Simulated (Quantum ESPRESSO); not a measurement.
# Angle-resolved view of monolayer AsP, part 3 of 10

Wanted: the bands by layer, the work function or ionisation potential, and valence spectra of monolayer AsP.

Quantum ESPRESSO 7.5; DFT, PBEsol, plane waves, ultrasoft GBRV pseudopotentials, scalar-relativistic (the session's first sound run).

So far. Step 2 (The crystal that the slab is cut from): The run ends at a pressure of -2.27 GPa, with forces up to 0.061 eV/Å.

## 4. Self-consistent run

The self-consistent run comes first.

Contents of scf.in:

```
&control
  calculation = 'scf'
  prefix = 'pes'
  outdir = './tmp'
  pseudo_dir = './pp'
  tprnfor = .true.
/
&system
  ibrav = 0
  nat = 4
  ntyp = 2
  ecutwfc = 40.0
  ecutrho = 200.0
  occupations = 'smearing'
  nbnd = 18
  smearing = 'fd'
  degauss = 0.00147
/
&electrons
  conv_thr = 2.4e-08
  mixing_beta = 0.3
  electron_maxstep = 120
  mixing_mode = 'local-TF'
/
ATOMIC_SPECIES
As 74.9216 as_pbesol_v1.uspp.F.UPF
P 30.9738 p_pbesol_v1.5.uspp.F.UPF
CELL_PARAMETERS angstrom
 3.533774660 0.000000000 0.000000000
 0.000000000 4.118284280 0.000000000
 0.000000000 0.000000000 17.386144490
ATOMIC_POSITIONS crystal
As 0.000000000 0.381617400 0.570269050
P 0.500000000 -0.002217680 0.562076740
P 0.500000000 0.905122520 0.437923330
As 0.000000000 0.521287880 0.429730890
K_POINTS automatic
8 6 1 0 0 0
```

Started as:

```
$ OMP_NUM_THREADS=1 mpirun -n 4 pw.x -nk 4 -in scf.in > scf.out
```

Output:

```text
[banner, memory and clock lines left out]
Program PWSCF v.7.5 starts

          URL

     Message from routine setup:
     using ibrav=0 with symmetry is DISCOURAGED, use correct ibrav instead

     G-vector sticks info

     bravais-lattice index     =            0
     lattice parameter (alat)  =       6.6779  a.u.
     unit-cell volume          =    1707.4778 (a.u.)^3
     number of atoms/cell      =            4
     number of atomic types    =            2
     number of electrons       =        20.00
     number of Kohn-Sham states=           18
     kinetic-energy cutoff     =      40.0000  Ry
     charge density cutoff     =     200.0000  Ry
     scf convergence threshold =      2.4E-08
     mixing beta               =       0.3000
     number of iterations used =            8  local-TF  mixing
     Exchange-correlation= SLA  PW   PSX  PSC
                           (   1   4  10   8   0   0   0)

     celldm(1)=   6.677866  celldm(2)=   0.000000  celldm(3)=   0.000000
     celldm(4)=   0.000000  celldm(5)=   0.000000  celldm(6)=   0.000000

     crystal axes: (cart. coord. in units of alat)
               a(1) = (   1.000000   0.000000   0.000000 )
               a(2) = (   0.000000   1.165407   0.000000 )
               a(3) = (   0.000000   0.000000   4.919992 )

     reciprocal axes: (cart. coord. in units 2 pi/alat)
               b(1) = (  1.000000  0.000000  0.000000 )
               b(2) = (  0.000000  0.858070  0.000000 )
               b(3) = (  0.000000  0.000000  0.203252 )

     PseudoPot. # 1 for As read from file:
     ./pp/as_pbesol_v1.uspp.F.UPF
     Pseudo is Ultrasoft + core correction, Zval =  5.0
     Generated by new atomic code, or converted to UPF format
     Using radial grid of  875 points,  6 beta functions with:
                l(1) =   0
                l(2) =   0
                l(3) =   1
                l(4) =   1
                l(5) =   2
                l(6) =   2
     Q(r) pseudized with  8 coefficients,  rinner =    1.300   1.300   1.300
                                                       1.300   1.300

     PseudoPot. # 2 for P  read from file:
     ./pp/p_pbesol_v1.5.uspp.F.UPF
     Pseudo is Ultrasoft + core correction, Zval =  5.0
     Generated by new atomic code, or converted to UPF format
     Using radial grid of  903 points,  6 beta functions with:
                l(1) =   0
                l(2) =   0
                l(3) =   1
                l(4) =   1
                l(5) =   2
                l(6) =   2
     Q(r) pseudized with  8 coefficients,  rinner =    1.300   1.300   1.300
                                                       1.300   1.300

     atomic species   valence    mass     pseudopotential
     As                5.00    74.92160     As( 1.00)
     P                 5.00    30.97380     P ( 1.00)

      2 Sym. Ops. (no inversion) found

   Cartesian axes

     site n.     atom                  positions (alat units)
         1        As     tau(   1) = (   0.0000000   0.4447394   2.8057194  )
         2        P      tau(   2) = (   0.5000000  -0.0025845   2.7654133  )
         3        P      tau(   3) = (   0.5000000   1.0548358   2.1545795  )
         4        As     tau(   4) = (   0.0000000   0.6075123   2.1142727  )

     number of k points=    20  Fermi-Dirac smearing, width (Ry)=  0.0015
                       cart. coord. in units 2pi/alat
        k(    1) = (   0.0000000   0.0000000   0.0000000), wk =   0.0416667
        k(    2) = (   0.0000000   0.1430116   0.0000000), wk =   0.0833333
        k(    3) = (   0.0000000   0.2860232   0.0000000), wk =   0.0833333
        k(    4) = (   0.0000000  -0.4290348   0.0000000), wk =   0.0416667
        k(    5) = (   0.1250000   0.0000000   0.0000000), wk =   0.0833333
        k(    6) = (   0.1250000   0.1430116   0.0000000), wk =   0.1666667
        k(    7) = (   0.1250000   0.2860232   0.0000000), wk =   0.1666667
        k(    8) = (   0.1250000  -0.4290348   0.0000000), wk =   0.0833333
        k(    9) = (   0.2500000   0.0000000   0.0000000), wk =   0.0833333
        k(   10) = (   0.2500000   0.1430116   0.0000000), wk =   0.1666667
        k(   11) = (   0.2500000   0.2860232   0.0000000), wk =   0.1666667
        k(   12) = (   0.2500000  -0.4290348   0.0000000), wk =   0.0833333
        k(   13) = (   0.3750000   0.0000000   0.0000000), wk =   0.0833333
        k(   14) = (   0.3750000   0.1430116   0.0000000), wk =   0.1666667
        k(   15) = (   0.3750000   0.2860232   0.0000000), wk =   0.1666667
        k(   16) = (   0.3750000  -0.4290348   0.0000000), wk =   0.0833333
        k(   17) = (  -0.5000000   0.0000000   0.0000000), wk =   0.0416667
        k(   18) = (  -0.5000000   0.1430116   0.0000000), wk =   0.0833333
        k(   19) = (  -0.5000000   0.2860232   0.0000000), wk =   0.0833333
        k(   20) = (  -0.5000000  -0.4290348   0.0000000), wk =   0.0416667

     Dense  grid:    81511 G-vectors     FFT dimensions: (  32,  36, 150)

     Smooth grid:    58393 G-vectors     FFT dimensions: (  27,  32, 135)

     Initial potential from superposition of free atoms

     starting charge      19.9992, renormalised to      20.0000

     negative rho (up, down):  1.230E-04 0.000E+00
     Starting wfcs are   16 randomized atomic wfcs +    2 random wfcs

     per-process dynamical memory:    63.7 Mb

     Self-consistent Calculation

     iteration #  1     ecut=    40.00 Ry     beta= 0.30
     Davidson diagonalization with overlap
     ethr =  1.00E-02,  avg # of iterations =  5.4

     Threshold (ethr) on eigenvalues was too large:
     Diagonalizing with lowered threshold

     Davidson diagonalization with overlap
     ethr =  3.03E-04,  avg # of iterations =  4.4

     negative rho (up, down):  2.395E-06 0.000E+00

     total energy              =    -110.89439221 Ry
     estimated scf accuracy    <       0.06255430 Ry

     iteration #  2     ecut=    40.00 Ry     beta= 0.30
     Davidson diagonalization with overlap
     ethr =  3.13E-04,  avg # of iterations =  1.1

     total energy              =    -110.88203245 Ry
     estimated scf accuracy    <       0.03948489 Ry

     iteration #  3     ecut=    40.00 Ry     beta= 0.30
     Davidson diagonalization with overlap
     ethr =  1.97E-04,  avg # of iterations =  3.8

     total energy              =    -110.88547413 Ry
     estimated scf accuracy    <       0.00357907 Ry

     iteration #  4     ecut=    40.00 Ry     beta= 0.30
     Davidson diagonalization with overlap
     ethr =  1.79E-05,  avg # of iterations =  5.7

     total energy              =    -110.88509610 Ry
     estimated scf accuracy    <       0.00256726 Ry

     iteration #  5     ecut=    40.00 Ry     beta= 0.30
     Davidson diagonalization with overlap
     ethr =  1.28E-05,  avg # of iterations =  4.8

     total energy              =    -110.88516293 Ry
     estimated scf accuracy    <       0.00099491 Ry

     iteration #  6     ecut=    40.00 Ry     beta= 0.30
     Davidson diagonalization with overlap
     ethr =  4.97E-06,  avg # of iterations =  3.0

     total energy              =    -110.88491657 Ry
     estimated scf accuracy    <       0.00062256 Ry

     iteration #  7     ecut=    40.00 Ry     beta= 0.30
     Davidson diagonalization with overlap
     ethr =  3.11E-06,  avg # of iterations =  6.8

     negative rho (up, down):  3.626E-06 0.000E+00

     total energy              =    -110.88497866 Ry
     estimated scf accuracy    <       0.00020931 Ry

     iteration #  8     ecut=    40.00 Ry     beta= 0.30
     Davidson diagonalization with overlap
     ethr =  1.05E-06,  avg # of iterations =  4.7

     negative rho (up, down):  1.417E-03 0.000E+00

     total energy              =    -110.88509029 Ry
     estimated scf accuracy    <       0.00008851 Ry

     iteration #  9     ecut=    40.00 Ry     beta= 0.30
     Davidson diagonalization with overlap
     ethr =  4.43E-07,  avg # of iterations =  5.0

     negative rho (up, down):  1.333E-04 0.000E+00

     total energy              =    -110.88512779 Ry
     estimated scf accuracy    <       0.00001472 Ry

     iteration # 10     ecut=    40.00 Ry     beta= 0.30
     Davidson diagonalization with overlap
     ethr =  7.36E-08,  avg # of iterations =  7.2

     negative rho (up, down):  2.977E-04 0.000E+00

     total energy              =    -110.88513922 Ry
     estimated scf accuracy    <       0.00000089 Ry

     iteration # 11     ecut=    40.00 Ry     beta= 0.30
     Davidson diagonalization with overlap
     ethr =  4.44E-09,  avg # of iterations =  5.2

     negative rho (up, down):  2.783E-04 0.000E+00

     total energy              =    -110.88514026 Ry
     estimated scf accuracy    <       0.00000009 Ry

     iteration # 12     ecut=    40.00 Ry     beta= 0.30
     Davidson diagonalization with overlap
     ethr =  4.66E-10,  avg # of iterations =  4.0

     negative rho (up, down):  2.871E-04 0.000E+00

     total energy              =    -110.88514037 Ry
     estimated scf accuracy    <       0.00000003 Ry

     iteration # 13     ecut=    40.00 Ry     beta= 0.30
     Davidson diagonalization with overlap
     ethr =  1.38E-10,  avg # of iterations =  3.5

     negative rho (up, down):  2.907E-04 0.000E+00

     End of self-consistent calculation

          k = 0.0000 0.0000 0.0000 (  7325 PWs)   bands (ev):

   -15.7908 -13.1590  -9.5139  -6.1115  -5.5665  -5.3343  -4.4908  -2.9420
    -2.5447  -0.7295  -0.4548   0.7771   1.9216   2.9596   3.1474   3.6949
     4.2541   5.2444

          k = 0.0000 0.1430 0.0000 (  7316 PWs)   bands (ev):

   -15.5985 -13.1487 -10.0415  -7.0833  -5.5611  -4.4410  -4.3112  -2.4977
    -1.9006  -1.5650   0.0725   1.1372   1.6310   2.2419   3.3728   3.9858
     4.1978   4.4755

          k = 0.0000 0.2860 0.0000 (  7302 PWs)   bands (ev):

   -15.0440 -13.4159 -10.5310  -8.5938  -5.0683  -3.8158  -3.1753  -2.5753
    -2.5399  -0.3639   0.3026   0.8055   1.3957   2.0484   2.6580   3.4518
     4.0827   4.7915

          k = 0.0000-0.4290 0.0000 (  7284 PWs)   bands (ev):

   -14.3060 -14.1180 -10.2904  -9.5285  -4.4152  -3.8228  -3.3252  -2.8316
    -1.5332  -1.0698   0.6864   1.2507   1.4789   1.6483   2.2403   2.3935
     5.1631   5.3209

          k = 0.1250 0.0000 0.0000 (  7293 PWs)   bands (ev):

   -15.6254 -12.9884  -9.8175  -6.0859  -6.0209  -5.1759  -4.7910  -2.8079
    -2.7775  -0.9362  -0.2889   1.7187   2.2852   2.4746   3.3260   3.8861
     4.4311   4.4946

          k = 0.1250 0.1430 0.0000 (  7296 PWs)   bands (ev):

   -15.4349 -12.9839 -10.1809  -7.1302  -5.6244  -5.4642  -3.5326  -3.4834
    -1.7831  -1.3884   0.2060   1.1974   1.9189   2.9629   3.2943   3.5529
     4.1412   4.6381

          k = 0.1250 0.2860 0.0000 (  7306 PWs)   bands (ev):

   -14.8860 -13.2677 -10.5049  -8.5357  -5.3254  -4.8662  -3.8108  -2.8794
    -1.8704  -1.2503   0.9545   1.1867   1.6460   2.3635   3.4029   3.5399
     4.2559   4.8459

          k = 0.1250-0.4290 0.0000 (  7284 PWs)   bands (ev):

   -14.1575 -13.9685 -10.2251  -9.4338  -4.7374  -4.3944  -4.1787  -3.6885
    -1.3438  -1.1298   0.8971   1.2697   1.7218   2.2586   3.2861   3.2925
     5.2181   5.4918

          k = 0.2500 0.0000 0.0000 (  7273 PWs)   bands (ev):

[...]
4.4079   4.4837

          k = 0.2500 0.1430 0.0000 (  7273 PWs)   bands (ev):

[...]
4.3985   4.6041

          k = 0.2500 0.2860 0.0000 (  7306 PWs)   bands (ev):

[...]
4.8279   5.2914

          k = 0.2500-0.4290 0.0000 (  7296 PWs)   bands (ev):

[...]
5.0796   5.2865

          k = 0.3750 0.0000 0.0000 (  7292 PWs)   bands (ev):

[...]
4.7173   5.3295

          k = 0.3750 0.1430 0.0000 (  7277 PWs)   bands (ev):

[...]
4.7261   5.0002

          k = 0.3750 0.2860 0.0000 (  7285 PWs)   bands (ev):

[...]
5.2769   6.0309

          k = 0.3750-0.4290 0.0000 (  7316 PWs)   bands (ev):

[...]
6.3113   6.4983

          k =-0.5000 0.0000 0.0000 (  7278 PWs)   bands (ev):

   -13.2848 -13.2273 -10.8290 -10.0497  -5.0181  -4.0506  -3.4086  -3.2318
    -2.9212  -2.3041   0.5228   0.5566   0.6095   0.7429   1.8016   2.3986
     5.5434   6.0118

          k =-0.5000 0.1430 0.0000 (  7272 PWs)   bands (ev):

   -13.1683 -13.0962 -10.7755  -9.9808  -5.5295  -5.1034  -4.1287  -3.8550
    -2.6053  -2.3526   0.6516   0.7492   1.8202   2.4408   2.7342   2.8132
     5.0041   5.5427

          k =-0.5000 0.2860 0.0000 (  7312 PWs)   bands (ev):

   -12.8993 -12.7835 -10.7093  -9.8858  -6.2885  -6.2633  -5.0515  -4.8198
    -2.8158  -2.6482   1.6100   2.0561   3.0234   3.1846   4.3801   4.5933
     5.2743   5.7371

          k =-0.5000-0.4290 0.0000 (  7324 PWs)   bands (ev):

   -12.7392 -12.5869 -10.7204  -9.8851  -6.6116  -6.4029  -5.6856  -5.3802
    -2.8670  -2.5401   1.4318   1.9877   3.9331   4.1162   5.2056   5.6043
     5.8805   6.5562

     the Fermi energy is    -0.3652 ev

!    total energy              =    -110.88514039 Ry
     estimated scf accuracy    <          2.3E-09 Ry
     smearing contrib. (-TS)   =      -0.00010134 Ry
     internal energy E=F+TS    =    -110.88503905 Ry

     The total energy is F=E-TS. E is the sum of the following terms:
     one-electron contribution =    -278.52577118 Ry
     hartree contribution      =     143.70105582 Ry
     xc contribution           =     -74.21820026 Ry
     ewald contribution        =      98.15787658 Ry

     convergence has been achieved in  13 iterations

     negative rho (up, down):  2.907E-04 0.000E+00

     Forces acting on atoms (cartesian axes, Ry/au):

     atom    1 type  1   force =     0.00000000    0.00093878    0.00083619
     atom    2 type  2   force =     0.00000000   -0.00072278    0.00089823
     atom    3 type  2   force =     0.00000000    0.00071948   -0.00089813
     atom    4 type  1   force =     0.00000000   -0.00093548   -0.00083629

     Total force =     0.002410     Total SCF correction =     0.000027

     XML data file, charge density, pseudopotentials, collected wavefunctions

                                        0.00s GPU  (     415 calls)
```

Elapsed: 23 s, on 4 MPI ranks of Arm Neoverse V2, shared host.

Numbers from this step:

| Item | Value |
| --- | --- |
| free energy | -1508.6692 eV |
| Fermi energy | -0.3652 eV |

## 5. Planar potential and vacuum level

pp.x writes the bare plus Hartree potential and average.x takes its planar mean, whose flat part in the vacuum is the vacuum level.

Contents of pp.in:

```
&inputpp
  prefix = 'pes'
  outdir = './tmp'
  filplot = 'v.dat'
  plot_num = 11
/
```

Contents of average.in:

```
1
v.dat
1.0
400
3
3.779
```

Started as:

```
$ OMP_NUM_THREADS=1 pp.x -in pp.in > pp.out
$ OMP_NUM_THREADS=1 average.x < average.in > average.out
```

Output:

```text
[banner, memory and clock lines left out]
Program POST-PROC v.7.5 starts

          URL

     ./tmp/pes.save/

     IMPORTANT: XC functional enforced from input :
     Exchange-correlation= PBESOL
                           (   1   4  10   8   0   0   0)
     Any further DFT definition will be discarded
     Please, verify this is what you really want

     G-vector sticks info

     negative rho (up, down):  2.907E-04 0.000E+00

     Calling punch_plot, plot_num =  11
     Writing data to file  v.dat
     Message from routine chdens:
     namelist plot not found or invalid, exiting
```

It took 1.9 s on 1 MPI rank.

This step gave:

| Item | Value |
| --- | --- |
| work function, upper face | 4.084 eV |
| work function, lower face | 4.084 eV |

The planar mean, electrostatic potential oscillates, so the rows of the table below give means over windows of 1 Å about each position, cut where the curve ends. Its maxima inside the range that stand out by 2 % of the span (Å: eV): 7.4: 10.7, 8.7: -0.0433, 10.0: 10.7. Its minima: 6.8: -2.28, 8.1: -6.37, 9.3: -6.37, 10.6: -2.28.

From the Fermi level. Planar mean, electrostatic potential against z; means over each step:

z (Å), planar mean, electrostatic potential (eV) and a bar from the least value:
```
        0        4.1 #########################
        1        4.1 #########################
        2        4.1 #########################
        3        4.1 #########################
        4        4.1 #########################
        5        4.0 #########################
        6        3.1 #####################
        7        3.2 ######################
        8       -0.6 #######
        9       -2.6 
       10        5.4 ##############################
       11        1.3 ###############
       12        3.9 ########################
       13        4.1 #########################
       14        4.1 #########################
       15        4.1 #########################
       16        4.1 #########################
       17        4.1 #########################
```

(Continued in part 4 of 10.)

[Logs are printed without paths, hosts, clocks, repeated set-up lines and the standing remarks that a program may print on its own settings, such as how far it seeks lower states.]

[Hosts, paths, dates, database ids (printed as entryN), source tags and the programs' standing remarks are cut or masked in the printed files.]

[Maps of the electrostatic potential energy from the unnamed code leave out the sawtooth potential of an applied field or a dipole correction, so their vacuum need not be flat; work functions include it.]
